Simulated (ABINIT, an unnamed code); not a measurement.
# Aluminum (Fm-3m): phonons and their coupling to the electrons, part 2 of 5

Aim: phonons of metallic Aluminum (Fm-3m) and how strongly they couple to the electrons.

ABINIT 10.8.3; DFT PBE, scalar-relativistic, plane waves, PseudoDojo norm-conserving pseudopotentials.

So far. Step 3 (Ground state): The cell stands at -0.095 GPa, close enough for phonons. Step 4 (Zone-centre response): With one atom there are acoustic modes alone, which should vanish; they come out at 0.13 cm⁻¹ in size, the error that the sum rule removes later. The relaxed cell has a = 4.035 Å (conventional setting).

## 5. Linear response on the mesh

Linear response treats each wavevector of the 4×4×4 mesh in the unit cell; the first-order potentials are kept for the electron-phonon matrix elements.

File dfpt_q.abi:

```
ndtset 7

# wavevectors
qpt1 0.25 0.0 0.0
qpt2 0.5 0.0 0.0
qpt3 0.25 0.25 0.0
qpt4 0.5 0.25 0.0
qpt5 -0.25 0.25 0.0
qpt6 0.5 0.5 0.0
qpt7 -0.25 0.5 0.25

# displacements
getwfk_filepath "gso_WFK"
getwfq_filepath "gso_WFK"
kptopt 3
nqpt 1
rfphon 1
rfatpol 1 1
rfdir 1 1 1
tolvrs 1.0d-10
prtwf 0
prtpot 1

# basis, mesh and filling
ecut 16.0
ngkpt 16 16 16
nshiftk 1
shiftk 0.0 0.0 0.0
istwfk *1
occopt 7
tsmear 0.01
nband 6
nstep 100
diemac 1000000.0
prtebands 0
prtgsr 0

# cell and atoms
acell 3*1.0 Angstrom
rprim 
    0.0 2.017713913 2.017713913
    2.017713913 0.0 2.017713913
    2.017713913 2.017713913 0.0
ntypat 1
znucl 13
natom 1
typat 1
xred 
    0.0 0.0 0.0
pp_dirpath "./pseudo"
pseudos "Al.upf"
```

Run with:

```sh
$ OMP_NUM_THREADS=1 mpirun -n 4 abinit dfpt_q.abi > dfpt_q.log
```

Numbers of over 12 decimals in the logs are rounded to 6 here.

dfpt_q.abo, the main output file:

```text
[banners, grids, parts of the stress and lines that vanish by symmetry left out]
- input  file    -> dfpt_q.abi
- output file    -> dfpt_q.abo
- root for input  files -> dfpt_qi
[...]
DATASET    1 : space group Fm -3 m (#225); Bravais cF (face-center cubic)
[...]
nfft =        8000          nkpt =        4096
[...]
DATASET    2 : space group Fm -3 m (#225); Bravais cF (face-center cubic)
[...]
nfft =        8000          nkpt =        4096
[...]
DATASET    3 : space group Fm -3 m (#225); Bravais cF (face-center cubic)
[...]
nfft =        8000          nkpt =        4096
[...]
DATASET    4 : space group Fm -3 m (#225); Bravais cF (face-center cubic)
[...]
nfft =        8000          nkpt =        4096
[...]
DATASET    5 : space group Fm -3 m (#225); Bravais cF (face-center cubic)
[...]
nfft =        8000          nkpt =        4096
[...]
DATASET    6 : space group Fm -3 m (#225); Bravais cF (face-center cubic)
[...]
nfft =        8000          nkpt =        4096
[...]
DATASET    7 : space group Fm -3 m (#225); Bravais cF (face-center cubic)
[...]
nfft =        8000          nkpt =        4096
[...]
== DATASET  1 ==================================================================
[...]
cutoff_energies: {ecut:  16.0, pawecutdg:  -1.0, }
[...]
Perturbation : displacement of atom   1   along direction   1
[...]
-ETOT  1   4.729156     -2.624E+01 1.981E+00 2.704E+04
 ETOT  2   1.417820     -3.311E+00 7.918E-02 1.905E+03
 ETOT  3   1.168684     -2.491E-01 5.104E-03 3.933E-02
 ETOT  4   1.168665     -1.946E-05 1.620E-04 6.312E-04
 ETOT  5   1.168665     -2.578E-07 3.042E-06 2.439E-05
[...]
At SCF step    8       vres2   =  1.44E-12 < tolvrs=  1.00E-10 =>converged.
[...]
Perturbation : displacement of atom   1   along direction   2
[...]
-ETOT  1  0.371734     -1.218E+01 3.342E+00 1.172E+01
[...]
At SCF step    7       vres2   =  1.13E-12 < tolvrs=  1.00E-10 =>converged.
[...]
Phonon wavevector (reduced coordinates) :  0.25000  0.00000  0.00000
 Phonon energies in Hartree :
[...]
Phonon frequencies in cm-1    :
-  1.110808E+02  1.110808E+02  2.299448E+02
[...]
== DATASET  2 ==================================================================
[...]
cutoff_energies: {ecut:  16.0, pawecutdg:  -1.0, }
[...]
- 13.00000   3.00000  171031                  znucl, zion, pspdat
[...]
Perturbation : displacement of atom   1   along direction   1
[...]
-ETOT  1   2.032811     -1.880E+01 7.414E-01 4.055E+02
[...]
At SCF step    7       vres2   =  4.93E-12 < tolvrs=  1.00E-10 =>converged.
[...]
Perturbation : displacement of atom   1   along direction   2
[...]
-ETOT  1   2.506328     -2.112E+01 1.196E+00 5.576E+02
[...]
ETOT  6   2.156047     -3.248E-11 2.010E-11 2.955E-10
 ETOT  7   2.156047     -2.132E-13 6.839E-13 1.593E-12
 At SCF step    7       vres2   =  1.59E-12 < tolvrs=  1.00E-10 =>converged.
[...]
Phonon wavevector (reduced coordinates) : -0.25000  0.50000  0.25000
 Phonon energies in Hartree :
[...]
Phonon frequencies in cm-1    :
-  2.175030E+02  2.694800E+02  2.694800E+02
[...]
fcart7     0.0000000000E+00  0.0000000000E+00  0.0000000000E+00
       
================================================================================
```

Numbers from this step:

```
lowest mode on the q mesh (acoustic ones at the zone centre apart) : 111.1 cm⁻¹
```

Frequencies (cm⁻¹) before the sum rule at the irreducible wavevectors but Γ, which is solved apart; negative means imaginary. Frequencies by wavevector:

```tsv
q (fractions)	star	mode 1	mode 2	mode 3
0.25 0 0	8	111.1	111.1	229.9
0.5 0 0	4	139.5	139.5	322.9
0.25 0.25 0	6	138.7	138.7	240.8
0.5 0.25 0	24	172.7	221.1	293.8
-0.25 0.25 0	12	154.8	216.2	275.6
0.5 0.5 0	3	197	197	322.1
-0.25 0.5 0.25	6	217.5	269.5	269.5
```

## 6. Interpolated phonon bands

anaddb transforms the dynamical matrices to force constants and back along the path; points of the mesh come back as solved, but for the sum rule and, in polar crystals, the LO-TO term at Γ; the rest is interpolation.

File anaddb.abi:

```
ddb_filepath "all_DDB"
output_file "anaddb.abo"
outdata_prefix "anaddb"
ifcflag 1
ngqpt 4 4 4
nqshft 1
q1shft 0.0 0.0 0.0
asr 1
chneut 0
dipdip 0
dipquad 0
quadquad 0
enunit 0
eivec 0
nph1l 62
qph1l 
    0.0 0.0 0.0 1.0
    0.05 0.0 0.05 1.0
    0.1 0.0 0.1 1.0
    0.15 0.0 0.15 1.0
    0.2 0.0 0.2 1.0
    0.25 0.0 0.25 1.0
    0.3 0.0 0.3 1.0
    0.35 0.0 0.35 1.0
    0.4 0.0 0.4 1.0
    0.45 0.0 0.45 1.0
    0.5 0.0 0.5 1.0
    0.5125 0.025 0.5125 1.0
    0.525 0.05 0.525 1.0
    0.5375 0.075 0.5375 1.0
    0.55 0.1 0.55 1.0
    0.5625 0.125 0.5625 1.0
    0.575 0.15 0.575 1.0
    0.5875 0.175 0.5875 1.0
    0.6 0.2 0.6 1.0
    0.6125 0.225 0.6125 1.0
    0.625 0.25 0.625 1.0
    0.375 0.375 0.75 1.0
    0.3375 0.3375 0.675 1.0
    0.3 0.3 0.6 1.0
    0.2625 0.2625 0.525 1.0
    0.225 0.225 0.45 1.0
    0.1875 0.1875 0.375 1.0
    0.15 0.15 0.3 1.0
    0.1125 0.1125 0.225 1.0
    0.075 0.075 0.15 1.0
    0.0375 0.0375 0.075 1.0
    0.0 0.0 0.0 1.0
    0.05 0.05 0.05 1.0
    0.1 0.1 0.1 1.0
    0.15 0.15 0.15 1.0
    0.2 0.2 0.2 1.0
    0.25 0.25 0.25 1.0
    0.3 0.3 0.3 1.0
    0.35 0.35 0.35 1.0
    0.4 0.4 0.4 1.0
    0.45 0.45 0.45 1.0
    0.5 0.5 0.5 1.0
    0.5 0.475 0.525 1.0
    0.5 0.45 0.55 1.0
    0.5 0.425 0.575 1.0
    0.5 0.4 0.6 1.0
    0.5 0.375 0.625 1.0
    0.5 0.35 0.65 1.0
    0.5 0.325 0.675 1.0
    0.5 0.3 0.7 1.0
    0.5 0.275 0.725 1.0
    0.5 0.25 0.75 1.0
    0.5 0.225 0.725 1.0
    0.5 0.2 0.7 1.0
    0.5 0.175 0.675 1.0
    0.5 0.15 0.65 1.0
    0.5 0.125 0.625 1.0
    0.5 0.1 0.6 1.0
    0.5 0.075 0.575 1.0
    0.5 0.05 0.55 1.0
    0.5 0.025 0.525 1.0
    0.5 0.0 0.5 1.0
```

File mrgddb.in:

```
all_DDB
merged
8
dfpt_gammao_DDB
dfpt_qo_DS1_DDB
dfpt_qo_DS2_DDB
dfpt_qo_DS3_DDB
dfpt_qo_DS4_DDB
dfpt_qo_DS5_DDB
dfpt_qo_DS6_DDB
dfpt_qo_DS7_DDB
```

Run with:

```sh
$ mrgddb < mrgddb.in > mrgddb.log
$ OMP_NUM_THREADS=1 anaddb anaddb.abi > anaddb.log
```

anaddb.abo, the main output file:

```text
[banners, grids, parts of the stress and lines that vanish by symmetry left out]
-outvars_anaddb: echo values of input variables ----------------------

 Flags :
[...]
Phonon wavevector (reduced coordinates) :  0.00000  0.00000  0.00000
 Phonon energies in Hartree :
[...]
Phonon frequencies in cm-1    :
-  0.000000E+00  0.000000E+00  0.000000E+00
[...]
Phonon wavevector (reduced coordinates) :  0.05000  0.00000  0.05000
 Phonon energies in Hartree :
[...]
Phonon frequencies in cm-1    :
-  3.081684E+01  3.081684E+01  5.932012E+01
[...]
Phonon wavevector (reduced coordinates) :  0.10000  0.00000  0.10000
 Phonon energies in Hartree :
[...]
Phonon frequencies in cm-1    :
-  6.093432E+01  6.093432E+01  1.151254E+02
[...]
Phonon wavevector (reduced coordinates) :  0.15000  0.00000  0.15000
 Phonon energies in Hartree :
[...]
Phonon frequencies in cm-1    :
-  8.951225E+01  8.951225E+01  1.646684E+02
[...]
Phonon wavevector (reduced coordinates) :  0.20000  0.00000  0.20000
 Phonon energies in Hartree :
[...]
Phonon frequencies in cm-1    :
-  1.156589E+02  1.156589E+02  2.065348E+02
  Phonon wavevector (reduced coordinates) :  0.25000  0.00000  0.25000
 Phonon energies in Hartree :
[...]
Phonon frequencies in cm-1    :
-  1.386952E+02  1.386952E+02  2.407742E+02
  Phonon wavevector (reduced coordinates) :  0.30000  0.00000  0.30000
 Phonon energies in Hartree :
[...]
Phonon frequencies in cm-1    :
-  1.583029E+02  1.583029E+02  2.684249E+02
  Phonon wavevector (reduced coordinates) :  0.35000  0.00000  0.35000
 Phonon energies in Hartree :
[...]
Phonon frequencies in cm-1    :
-  1.743556E+02  1.743556E+02  2.905627E+02
  Phonon wavevector (reduced coordinates) :  0.40000  0.00000  0.40000
 Phonon energies in Hartree :
[...]
Phonon frequencies in cm-1    :
-  1.865689E+02  1.865689E+02  3.074310E+02
  Phonon wavevector (reduced coordinates) :  0.45000  0.00000  0.45000
 Phonon energies in Hartree :
[...]
Phonon frequencies in cm-1    :
-  1.943491E+02  1.943491E+02  3.182882E+02
  Phonon wavevector (reduced coordinates) :  0.50000  0.00000  0.50000
 Phonon energies in Hartree :
[...]
Phonon frequencies in cm-1    :
-  1.970388E+02  1.970388E+02  3.220703E+02
  Phonon wavevector (reduced coordinates) :  0.51250  0.02500  0.51250
 Phonon energies in Hartree :
[...]
Phonon frequencies in cm-1    :
-  1.969507E+02  1.980423E+02  3.216978E+02
  Phonon wavevector (reduced coordinates) :  0.52500  0.05000  0.52500
 Phonon energies in Hartree :
[...]
Phonon frequencies in cm-1    :
-  1.966839E+02  2.009791E+02  3.205866E+02
  Phonon wavevector (reduced coordinates) :  0.53750  0.07500  0.53750
 Phonon energies in Hartree :
[...]
Phonon frequencies in cm-1    :
-  1.962323E+02  2.056418E+02  3.187556E+02
[...]
Phonon wavevector (reduced coordinates) :  0.50000  0.17500  0.67500
 Phonon energies in Hartree :
[...]
Phonon frequencies in cm-1    :
-  2.132916E+02  2.430129E+02  2.924015E+02
  Phonon wavevector (reduced coordinates) :  0.50000  0.15000  0.65000
 Phonon energies in Hartree :
[...]
Phonon frequencies in cm-1    :
-  2.104417E+02  2.336726E+02  2.992097E+02
  Phonon wavevector (reduced coordinates) :  0.50000  0.12500  0.62500
 Phonon energies in Hartree :
[...]
Phonon frequencies in cm-1    :
-  2.072810E+02  2.244613E+02  3.054707E+02
  Phonon wavevector (reduced coordinates) :  0.50000  0.10000  0.60000
 Phonon energies in Hartree :
[...]
Phonon frequencies in cm-1    :
-  2.041183E+02  2.157945E+02  3.110180E+02
  Phonon wavevector (reduced coordinates) :  0.50000  0.07500  0.57500
 Phonon energies in Hartree :
[...]
Phonon frequencies in cm-1    :
-  2.012634E+02  2.081885E+02  3.156470E+02
  Phonon wavevector (reduced coordinates) :  0.50000  0.05000  0.55000
 Phonon energies in Hartree :
[...]
Phonon frequencies in cm-1    :
-  1.989966E+02  2.022053E+02  3.191451E+02
  Phonon wavevector (reduced coordinates) :  0.50000  0.02500  0.52500
 Phonon energies in Hartree :
[...]
Phonon frequencies in cm-1    :
-  1.975406E+02  1.983645E+02  3.213279E+02
  Phonon wavevector (reduced coordinates) :  0.50000  0.00000  0.50000
 Phonon energies in Hartree :
[...]
Phonon frequencies in cm-1    :
-  1.970388E+02  1.970388E+02  3.220703E+02
-
```

This step gave:

| Property | Result |
| --- | --- |
| lowest frequency on the path | 0 cm⁻¹ |

Anaddb. The phonon branches at the labelled points (cm⁻¹):

```tsv
point	branch 1	branch 2	branch 3
Γ	0	0	0
halfway	139	139	241
X	197	197	322
halfway	195	219	313
U	187	258	289
jump to K	187	258	289
halfway	131	168	244
Γ	0	0	0
halfway	111	111	230
L	140	140	323
halfway	172	216	302
W	218	270	270
halfway	207	224	306
X	197	197	322
```

The phonon branches as a text plot (rows in cm⁻¹):

```
    316 |           ****                        *****         ***
    303 |         **    *                      *     **      *
    289 |        *       **                   *        **   *
    276 |                  ****                          ***
    262 |       *         *    *             *           * *
    249 |                *  *   *                       *   *
    235 |      *        *                   *          *     *
    222 |              *     **                       *   **  *
    209 |    **                  *                       *  ****
    195 |           ******     *           *         *  *      **
    182 |         **      **                        *  *
    168 |   *    *          *   * **                  *
    155 |       *            **           *        ***
    141 |      *               * *             *****
    128 |                       *            **
    114 |  * **                  *  *       *
    101 |                         **     * *
     87 |   *                     **
     74 |                                 *
     61 | **                        **
     47 |                               **
     34 | *                          *  *
     20 |
      7 |*                            **
         Γ           X  U|K            Γ         L        W     X
```

All branches are real along the path.

## 7. Sums over the zone

Sums over the zone need many more wavevectors than were solved, so the interpolation is sampled on a dense mesh.

File anaddb.abi:

```
ddb_filepath "all_DDB"
output_file "anaddb.abo"
outdata_prefix "anaddb"
ifcflag 1
ngqpt 4 4 4
nqshft 1
q1shft 0.0 0.0 0.0
asr 1
chneut 0
dipdip 0
dipquad 0
quadquad 0
prtdos 2
ng2qpt 19 19 19
dosdeltae 4.5563e-06
ntemper 11
temperinc 100.0
tempermin 0.0
```

Run with:

```sh
$ OMP_NUM_THREADS=1 anaddb anaddb.abi > anaddb.log
```

anaddb.abo, the main output file:

```text
[banners, grids, parts of the stress and lines that vanish by symmetry left out]
-outvars_anaddb: echo values of input variables ----------------------

 Flags :
     ifcflag         1
 Miscellaneous information :
         asr         1
      chneut         0
 Interatomic Force Constants Inputs :
      dipdip         0
     dipquad         0
    quadquad         0
      ifcana         0
      ifcout         0
 Description of grid 1 :
        brav         1
       ngqpt         4         4         4
      nqshft         1
      q1shft
                     0.00000000E+00  0.00000000E+00  0.00000000E+00
 Phonon DOS information :
   dosdeltae  4.55630000E-06
    dossmear  4.55633525E-06
 Description of grid 2 (Fourier interp. or BZ sampling):
      ng2qpt        19        19        19
      ngrids         4
      q2shft         0.00000000E+00  0.00000000E+00  0.00000000E+00

================================================================================

 read the DDB information and perform some checks

  ==== Info on the Cryst% object ====
 Real(R)+Recip(G) space primitive vectors, cartesian coordinates (Bohr,Bohr^-1):
 R(1)=  0.0000000  3.8129267  3.8129267  G(1)= -0.1311329  0.1311329  0.1311329
 R(2)=  3.8129267  0.0000000  3.8129267  G(2)=  0.1311329 -0.1311329  0.1311329
 R(3)=  3.8129267  3.8129267  0.0000000  G(3)=  0.1311329  0.1311329 -0.1311329
 Unit cell volume ucvol=  1.1086778E+02 bohr^3
 Angles (23,13,12)=  6.00000000E+01  6.00000000E+01  6.00000000E+01 degrees
 Time-reversal symmetry is present
 Reduced atomic positions [iatom, xred, symbol]:
    1)    0.0000000  0.0000000  0.0000000  Al

 DDB file with 8 blocks has been read.

================================================================================

 Calculation of the interatomic forces

       Homogeneous q point set in the B.Z.
 Grid q points  :       64
  1)   0.00000000E+00  0.00000000E+00  0.00000000E+00
  2)   2.50000000E-01  0.00000000E+00  0.00000000E+00
  3)   5.00000000E-01  0.00000000E+00  0.00000000E+00
  4)  -2.50000000E-01  0.00000000E+00  0.00000000E+00
  5)   0.00000000E+00  2.50000000E-01  0.00000000E+00
  6)   2.50000000E-01  2.50000000E-01  0.00000000E+00
  7)   5.00000000E-01  2.50000000E-01  0.00000000E+00
  8)  -2.50000000E-01  2.50000000E-01  0.00000000E+00
  9)   0.00000000E+00  5.00000000E-01  0.00000000E+00
 10)   2.50000000E-01  5.00000000E-01  0.00000000E+00
 11)   5.00000000E-01  5.00000000E-01  0.00000000E+00
 12)  -2.50000000E-01  5.00000000E-01  0.00000000E+00
 13)   0.00000000E+00 -2.50000000E-01  0.00000000E+00
 14)   2.50000000E-01 -2.50000000E-01  0.00000000E+00
[...]
58)   2.50000000E-01  5.00000000E-01 -2.50000000E-01
 59)   5.00000000E-01  5.00000000E-01 -2.50000000E-01
 60)  -2.50000000E-01  5.00000000E-01 -2.50000000E-01
 61)   0.00000000E+00 -2.50000000E-01 -2.50000000E-01
 62)   2.50000000E-01 -2.50000000E-01 -2.50000000E-01
 63)   5.00000000E-01 -2.50000000E-01 -2.50000000E-01
 64)  -2.50000000E-01 -2.50000000E-01 -2.50000000E-01

 The interatomic forces have been obtained

================================================================================

 Calculation of phonon density of states

 Average speed of sound partial sums:     0.2083821808E-02 (at units)
-                                   =           4.5588 [km/s]

 Debye frequency from partial sums:     0.1690735949E-02 (Ha)
-                                 =     0.1112450814E+02 (THz)
-Debye temperature from partial sums:     0.5338921861E+03 (K)

 Average speed of sound:     0.2292822826E-02 (at units)
-                      =           5.0160 [km/s]

 Debye frequency from DOS:     0.1860311645E-02 (Ha)
-                        =     0.1224026262E+02 (THz)
-Debye temperature from DOS:     0.5874399559E+03 (K)

-
```

Read from the output:

```yaml
share_of_modes_beyond_3i_cm_minus1_on_the_dense_interpolated_mesh: 0
zero_point_energy_per_atom: 39.01 meV
heat_capacity_at_300_k: 22.81 J/(mol atoms K)
vibrational_entropy_at_300_k: 27.13 J/(mol atoms K)
```

Tetrahedra. Table of phonon density of states by wavenumber; read off at these points:

```tsv
wavenumber (cm⁻¹)	phonon density of states (1/cm⁻¹/cell)
0.0	0
10.0	1.0e-5
20.0	3.0e-5
30.0	2.1e-4
40.0	3.0e-4
50.0	5.5e-4
60.0	8.5e-4
70.0	0.0012
80.0	0.00167
90.0	0.00229
100.0	0.00315
110.0	0.0042
120.0	0.00581
130.0	0.00828
140.0	0.0142
150.0	0.0176
160.0	0.0186
170.0	0.0192
180.0	0.0199
190.0	0.0210
196.0	0.0219
200.0	0.0176
210.0	0.0132
220.0	0.0102
230.0	0.0103
240.0	0.0103
250.0	0.0100
260.0	0.00974
270.0	0.00593
280.0	0.0159
290.0	0.0269
292.0	0.0279
300.0	0.0163
310.0	0.00937
320.0	0.0028
330.0	0
```

Harmonic thermodynamic functions per atom, summed over the density of states scaled to three modes an atom; melting is ignored. Thermodynamic functions:

```tsv
T (K)	F_vib (meV/atom)	S (J/mol-atom/K)	C_V (J/mol-atom/K)
0	39.01	0	0
50	38.87	1.133	3.575
100	37	6.525	12.62
200	23.91	18.3	20.52
300	0.14	27.13	22.81
400	-31.6	33.84	23.71
500	-69.53	39.18	24.14
600	-112.5	43.6	24.38
700	-159.7	47.37	24.53
800	-210.5	50.65	24.62
900	-264.6	53.56	24.69
1000	-321.4	56.16	24.74
```

At 300 K the heat capacity has reached 91 % of the Dulong-Petit value.

## 8. Levels on a dense mesh

The coupling is a sum over pairs of states at the Fermi level and needs a much denser mesh than the density does.

File nscf.abi:

```
# bands on a dense mesh
iscf -2
getden_filepath "gso_DEN"
tolwfr 1.0d-16
nbdbuf 2
prtwf 1

# basis, mesh and filling
ecut 16.0
ngkpt 32 32 32
nshiftk 1
shiftk 0.0 0.0 0.0
istwfk *1
occopt 7
tsmear 0.01
nband 6
nstep 100
diemac 1000000.0
prtebands 0
prtgsr 0

# cell and atoms
acell 3*1.0 Angstrom
rprim 
    0.0 2.017713913 2.017713913
    2.017713913 0.0 2.017713913
    2.017713913 2.017713913 0.0
ntypat 1
znucl 13
natom 1
typat 1
xred 
    0.0 0.0 0.0
pp_dirpath "./pseudo"
pseudos "Al.upf"
```

Run with:

```sh
$ OMP_NUM_THREADS=1 mpirun -n 4 abinit nscf.abi > nscf.log
```

nscf.abo, the main output file:

```text
[banners, grids, parts of the stress and lines that vanish by symmetry left out]
- input  file    -> nscf.abi
- output file    -> nscf.abo
- root for input  files -> nscfi
[...]
Symmetries : space group Fm -3 m (#225); Bravais cF (face-center cubic)
[...]
mpw =         349          nfft =        8000          nkpt =         897
[...]
== DATASET  1 ==================================================================
[...]
cutoff_energies: {ecut:  16.0, pawecutdg:  -1.0, }
[...]
-outvars: echo values of variables after computation
            acell      1.8897261259E+00  1.8897261259E+00  1.8897261259E+00 Bohr
================================================================================
```

(Continued in part 3 of 5.)

[Host names and launcher messages were left out of these logs when they were recorded.]

[Logs are printed without paths, hosts, clocks, repeated set-up lines and the standing remarks that a program may print on its own settings, such as how far it seeks lower states.]

[Hosts, paths, dates, database ids (printed as entryN), source tags and the programs' standing remarks are cut or masked in the printed files.]
